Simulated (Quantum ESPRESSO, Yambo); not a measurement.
# Quasiparticle gap of CsI (Pm-3m) in Yambo, part 3 of 3

Aim: the G0W0 gap of CsI (Pm-3m) on PBE, step by step.

Quantum ESPRESSO 7.5 and Yambo 5.3.0; PBE and many-body steps on it, plane waves. Known limits of the many-body steps: not at the basis limit; no spin-orbit coupling.

So far. Step 3 (Bands along the symmetry lines): The gap is 3.887 eV, as in the run before at this level. Step 4 (Empty states on the mesh, 4×4×4 mesh, 157 bands): On this mesh the gap is 3.887 eV.

## (6) Screening and self-energy, 4×4×4 mesh, 157 bands, screening to 149.7 eV

G0W0 replaces the xc potential by the self-energy, built once from these orbitals. Only a window of levels is corrected, while the sums run over the empty bands that the input names.

This step: G0W0 on PBE, plane waves, norm-conserving pseudopotentials.

The input, gw1.in:

```
HF_and_locXC
gw0
dyson
ppa
em1d
rim_cut
RandQpts= 1000000
RandGvec= 1 RL
EXXRLvcs= 76 Ry
VXCRLvcs= 304 Ry
Chimod= "HARTREE"
% BndsRnXp
 1 | 157 |
%
NGsBlkXp= 11 Ry
% LongDrXp
 1 | 1 | 1 |
%
% GbndRnge
 1 | 157 |
%
DysSolver= "n"
ExtendOut
PPAPntXp= 27.21138 eV
% QPkrange
 6 | 6 | 16 | 19 |
 1 | 1 | 16 | 19 |
%
```

Command:

```bash
$ OMP_NUM_THREADS=1 mpirun -n 4 yambo -F gw1.in -J gw1 -C gw1 > gw1.log
```

Log:

```text
 Yambo, version 5.3.0

 [02] CORE Variables Setup
 =========================

  [... cell, symmetries and grids as in the set-up ...]

  [02.05] Energies & Occupations
  ==============================

  [X] === General ===
  [X] Electronic Temperature                        :  0.000000  0.000000 [eV K]
  [X] Bosonic    Temperature                        :  0.000000  0.000000 [eV K]
  [X] Finite Temperature mode                       : no
  [X] El. density                                   :  0.35700E+24 [cm-3]
  [X] Fermi Level                                   :  4.500338 [eV]

  [X] === Gaps and Widths ===
  [X] Conduction Band Min                           :  3.887360 [eV]
  [X] Valence Band Max                              :  0.000000 [eV]
  [X] Filled Bands                                  :  17
  [X] Empty Bands                                   :   18  157
  [X] Direct Gap                                    :  3.972814 [eV]
  [X] Direct Gap localized at k                     :  1
  [X] Indirect Gap                                  :  3.887360 [eV]
  [X] Indirect Gap between kpts                     :   6   1
  [X] Last valence band width                       :  1.295029 [eV]
  [X] 1st conduction band width                     :  3.311567 [eV]

 [03] Transferred momenta grid and indexing
 ==========================================

 IBZ Q-points                                      :  10
 BZ  Q-points                                      :   64

 K/Q-points units:
 rlu = crystal or reduced units; cc = cartesian coordinates; iku = interal k-units

 Q [ 1]         [rlu]:  0.000000  0.000000  0.000000
 Q [ 2]         [rlu]:  0.000000  0.000000  0.250000
 Q [ 3]         [rlu]:  0.000000  0.000000 -0.500000
 Q [ 4]         [rlu]:  0.000000  0.250000  0.250000
 Q [ 5]         [rlu]:  0.000000  0.250000 -0.500000
 Q [ 6]         [rlu]:  0.000000 -0.500000 -0.500000
 Q [ 7]         [rlu]:  0.250000  0.250000  0.250000
 Q [ 8]         [rlu]:  0.250000  0.250000 -0.500000
 Q [ 9]         [rlu]:  0.250000 -0.500000 -0.500000
 Q [10]         [rlu]: -0.500000 -0.500000 -0.500000

 [04] Coloumb potential Random Integration (RIM)
 ===============================================

  [04.01] RIM initialization
  ==========================

  * Diagonal components only detected *

  8 x (sBL volume)        :  0.048244 [a.u.]
  sBZ random points       :  1000000
  Points outside the sBZ  :   7992674
  RL volume               :  0.385954 [a.u.]
  Integrated volume       :  0.386308 [a.u.]

  [04.02] RIM integrals
  =====================

  Gamma point sphere radius             :  0.066034 [a.u.]
  Points outside the sphere             :   799758
  [Int_sBZ(q=0) 1/q^2]*(Vol_sBZ)^(-1/3) =:  7.677921
                                 should be <:  7.795600

  Summary of Coulomb integrals for non-metallic bands |Q|[au] RIM/Bare

  Q [1] 0.100000E-4 0.984904 * Q [2] 0.182020 1.050352
  Q [4] 0.257415 1.048056 * Q [7] 0.315267 1.034451
  Q [3] 0.364040 1.019613 * Q [5] 0.407009 1.017752
  Q [8] 0.445856 1.015471 * Q [6] 0.514830 1.012155
  Q [9] 0.546059 1.010963 * Q [10] 0.630535 1.008585

 [05] Dipoles
 ============

  [05.01] Setup: observables and procedures
  =========================================

  [WARNING] [x,Vnl] slows the Dipoles computation. To neglect it rename the ns.kb_pp file

 [06] Dynamic Dielectric Matrix (PPA)
 ====================================

 [WR./gw1//ndb.pp]---------------------------------------------------------------
  Brillouin Zone Q/K grids (IBZ/BZ)                :   10   64   10   64
  RL vectors                                       :   8829 [WF]
  Coulomb cutoff potential                         : none
  Electronic Temperature                           :  0.000000 [K]
  Bosonic    Temperature                           :  0.000000 [K]
  PPA    diel. fun.  energies                      : Perdew, Burke & Ernzerhof(X)+Perdew, Burke & Ernzerhof(C)
  wavefunctions                                    : Perdew, Burke & Ernzerhof(X)+Perdew, Burke & Ernzerhof(C)
  Global Gauge                                     : length
  X matrix size                                    :   437
  X band range                                     :    1  157
  X e/h energy range                               : -1.000000 -1.000000 [eV]
  X Time ordering                                  : R
  X Hxc Kernel                                     : HARTREE
  X Drude frequency                                :  0.000000  0.000000
  X poles                                          :  100.0000 [o/o]
  RL vectors in the sum                            :   8829
  [r,Vnl] included                                 : yes
  Field direction                                  :  0.577350E-5  0.577350E-5  0.577350E-5
  BZ energy Double Grid                            : no
  BZ energy DbGd points                            : 0
  BZ Q point size factor                           : -1.000000
  X Optical Averaged directions                    : none

 [07] Local Exchange-Correlation + Non-Local Fock
 ================================================

 [VXC] Plane waves :   57555
 [EXS] Plane waves :   7153

 QP @ state[ 1 ] K range:  1  1
 QP @ state[ 1 ] b range:  16  19
 QP @ state[ 2 ] K range:   6   6
 QP @ state[ 2 ] b range:  16  19

 [xc] Functional : Perdew, Burke & Ernzerhof(X)+Perdew, Burke & Ernzerhof(C)
 [xc] LIBXC used to calculate xc functional
  PP Number of Atomic Species                      :  2
  NLCC RL compoments                               :   57555
  PP Number of Atomic Species                      :  2
  NLCC RL compoments                               :   57555

 [xc] E_xc :  -25.08192 [Ha]
      E_xc :  -50.16385 [Ry]

  Local XC kind (lXC) : Perdew, Burke & Ernzerhof(X)+Perdew, Burke & Ernzerhof(C)
  Non-Local XC kind (nlXC) : Hartree-Fock

  Corrections @ K [1] :  [eV]
 <16|nlXC|16> = -16.09346  0.48696E-17 <16|lXC|16> = -13.12568 -0.94408E-16
 <17|nlXC|17> = -16.09339 -0.65536E-17 <17|lXC|17> = -13.12568  0.13041E-23
 <18|nlXC|18> = -3.927438 -0.13965E-17 <18|lXC|18> = -7.598695  0.94408E-16
 <19|nlXC|19> = -3.361523  0.13098E-19 <19|lXC|19> = -7.045202  0.65147E-32

  Corrections @ K [6] :  [eV]
 <16|nlXC|16> = -15.58553 -0.77468E-17 <16|lXC|16> = -12.30861  0.10873E-22
 <17|nlXC|17> = -16.17147  0.44256E-17 <17|lXC|17> = -13.22670  0.18882E-15
 <18|nlXC|18> = -3.298994 -0.13100E-17 <18|lXC|18> = -6.996226  0.15361E-21
 <19|nlXC|19> = -4.113268  0.57448E-18 <19|lXC|19> = -7.987631  0.47204E-16

 [08] Dyson equation: Newton solver
 ==================================

  [08.01] G0W0 (W PPA)
  ====================

  [  GW  ] Bands range     :    1  157
  [GW/PPA] G damping       :  0.100000 [eV]

  QP @ state[ 1 ] K range:  1  1
  QP @ state[ 1 ] b range:  16  19
  QP @ state[ 2 ] K range:   6   6
  QP @ state[ 2 ] b range:  16  19

   Sc/G bands                                       :    1  157
   Sc/G damping                                     :  0.100000 ev
   Sc bands terminator                              : no
   Sx RL components                                 :   7153

   QP @ state[ 1 ] K range                          :  1  1
   QP @ state[ 1 ] b range                          :  16  19
   QP @ state[ 2 ] K range                          :   6   6
   QP @ state[ 2 ] b range                          :  16  19
   GF energies kind                                 : Perdew, Burke & Ernzerhof(X)+Perdew, Burke & Ernzerhof(C)
   GF WF`s kind                                     : Perdew, Burke & Ernzerhof(X)+Perdew, Burke & Ernzerhof(C)
   Xs energies kind                                 : Perdew, Burke & Ernzerhof(X)+Perdew, Burke & Ernzerhof(C)
   Xs WF`s kind                                     : Perdew, Burke & Ernzerhof(X)+Perdew, Burke & Ernzerhof(C)

 [11] Game Over & Game summary
```

Numbers from this step:

```
G0W0 gap on the points computed              : 5.649 eV
starting gap on the mesh                     : 3.887 eV
k of the valence top                         : 0, -0.5, -0.5
k of the conduction bottom                   : 0, 0, 0
least direct G0W0 gap on the computed points : 5.750 eV
Z at the valence top                         : 0.8181
Z at the conduction bottom                   : 0.8561
```

The gap on the mesh goes from 3.89 eV to 5.65 eV, a correction of +1.76 eV.

Limits: finite bands, cutoff and mesh; no spin-orbit coupling. v1 is the top filled band, c1 the lowest empty one. The levels before and after the correction (eV, zero at the valence-band top of each column):

```
           conduction bottom  valence top
Kohn-Sham               3.89         0.00
     G0W0               5.65         0.00
```

|  | level | energy (eV) |
| --- | --- | --- |
| Kohn-Sham | Γ v2-v1 | -0.085 |
| Kohn-Sham | Γ c1 | 3.887 |
| Kohn-Sham | Γ c2 | 4.208 |
| Kohn-Sham | (0 -0.5 -0.5) v2 | -0.852 |
| Kohn-Sham | (0 -0.5 -0.5) v1 | 0.000 |
| Kohn-Sham | (0 -0.5 -0.5) c1 | 4.270 |
| Kohn-Sham | (0 -0.5 -0.5) c2 | 4.944 |
| G0W0 | Γ v2-v1 | -0.101 |
| G0W0 | Γ c1 | 5.649 |
| G0W0 | Γ c2 | 6.036 |
| G0W0 | (0 -0.5 -0.5) v2 | -1.004 |
| G0W0 | (0 -0.5 -0.5) v1 | 0.000 |
| G0W0 | (0 -0.5 -0.5) c1 | 6.074 |
| G0W0 | (0 -0.5 -0.5) c2 | 6.879 |

## (7) Where the time went

Times are wall times on the hardware named with each run, good to a factor of about two.

```
                          step     time  memory (GiB)
                  ground state    7.7 s          0.34
bands along the symmetry lines     10 s           0.3
      empty states on the mesh     38 s           0.6
```

## (8) Outcome

* PBE gap: 3.89 eV, indirect
* G0W0 gap on the mesh: 5.65 eV
* GW settings: 4×4×4 mesh, 157 bands, screening to 149.7 eV, Godby-Needs plasmon pole
* known limits: not at the basis limit; no spin-orbit coupling

G0W0 moves the gap on the mesh from 3.89 eV to 5.65 eV (+1.76 eV), with Z of 0.82 and 0.86 at the edges. Only 2 of the mesh's irreducible points were corrected, so a valley elsewhere could overtake. The dearest step here is «screening and self-energy». Bands and cutoff are finite, so the gap is not at the basis limit. The miss can reach some tenths of an eV and take either sign; the mesh is an error of its own. In the G0W0 run levels were corrected at 2 k points alone, so a gap called «on the mesh» is the least over those, and an edge elsewhere would be missed. The many-body steps are scalar-relativistic: spin-orbit coupling is not in them.

[Paths, hosts, dates, memory and timing lines, banners, echoed tables and standing remarks are left out of the program output.]

[Logs are printed without paths, hosts, clocks, repeated set-up lines and the standing remarks that a program may print on its own settings, such as how far it seeks lower states.]

[Runs of the session that timed out or met a known fault of the program may be left out.]

[Hosts, paths, dates, database ids (printed as entryN), source tags and the programs' standing remarks are cut or masked in the printed files.]
